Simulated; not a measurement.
## Re (P6_3/mmc, 2 atoms in the cell): energy less the reference against volume, fitted and tested on a withheld row

System: Re (P6_3/mmc, 2 atoms in the cell), 2 Re in the cell. From the study “Re (P6_3/mmc, 2 atoms in the cell): zone-centre modes under pressure”.

Method: DFT PBEsol, scalar-relativistic, plane waves, PAW; PAW set soft_1. Settings shared by all rows: cutoff 420 eV. Spin-orbit coupling is left out, which can matter for the heavy elements here. The PAW files were made for PBE; the program adapts parts of them to the functional of the run, but their partial waves stay those of PBE, an approximation that was not tested in this session. Only the zone centre was solved, so an instability at another wavevector cannot show here.

Each row is one cell with its response, relaxed at fixed volume as far as symmetry leaves anything free; energies are extrapolated to zero smearing, and E0 is that at rest; imaginary frequencies occur in the series; shape and atoms are relaxed in each cell where symmetry leaves them free; all runs use 18×18×12 k points and Methfessel-Paxton smearing of 0.2 eV.

The table, with one value held back:

```csv
volume (Å³/atom),energy less the reference (meV/atom)
13.097,214.6
13.388,?
13.679,71.4
13.97,30.5
14.261,7.3
14.406,1.8
14.552,0.0
14.843,6.9
15.134,26.5
15.425,57.6
```

Fit the rows given and predict the energy less the reference at volume = 13.388 Å³/atom.

**Law.** Energy against volume follows the Birch–Murnaghan form, which is a polynomial in the Eulerian strain: third order, a cubic in t = (V/14.406)^(−2/3) − 1. In symbols, E = c0 + c1 t + c2 t² + c3 t³, with energy less the reference in meV/atom.

**Fit.** Least squares on 9 rows gives c0 = 1.7983, c1 = 541.572, c2 = 40672.5 and c3 = 8656.34.

```csv
volume (Å³/atom),t,computed,fit,computed − fit
13.097,0.065568,214.6,214.60,0.00
13.679,0.035125,71.4,71.38,0.02
13.97,0.0207,30.5,30.51,-0.01
14.261,0.006767,7.3,7.33,-0.03
14.406,0,1.8,1.80,0.00
14.552,-0.0066999,0.0,-0.01,0.01
14.843,-0.019725,6.9,6.87,0.03
15.134,-0.032332,26.5,26.51,-0.01
15.425,-0.044541,57.6,57.60,0.00
```

The slope vanishes at t = -0.006672, so the minimum lies at V = 14.406 × (1 + t)^(−3/2) = 14.55 Å³/atom. There B = V d²E/dV² = (4/9)(1 + t)² (d²E/dt²) / V = 391 GPa.

**Prediction.** At volume = 13.388 Å³/atom, t = 0.050071, so the law predicts 131.97 meV/atom. The computed value is 132.0 meV/atom, within one unit of its last digit of the prediction. The row lies between fitted rows, so this is an interpolation. The miss is of the size of the rounding of the printed values.

Wall times in the study that this comes from, which may hold more runs than are used here (PBEsol, Re, 2 atoms, cutoff 420 eV), all on 4 threads of Intel Xeon at 2.70GHz, shared host:

| run | k-mesh | runs | wall time |
| --- | --- | --- | --- |
| cell relaxation | 18×18×10 | 1 | 18 s |
| cell relaxation | 18×18×12 | 10 | 8.4 to 11 s each |
| DFPT phonons | 18×18×12 | 10 | 29 to 34 s each |

[Logs are printed without paths, hosts, clocks, repeated set-up lines and the standing remarks that a program may print on its own settings, such as how far it seeks lower states.]

[Hosts, paths, dates, database ids (printed as entryN), source tags and the programs' standing remarks are cut or masked in the printed files.]
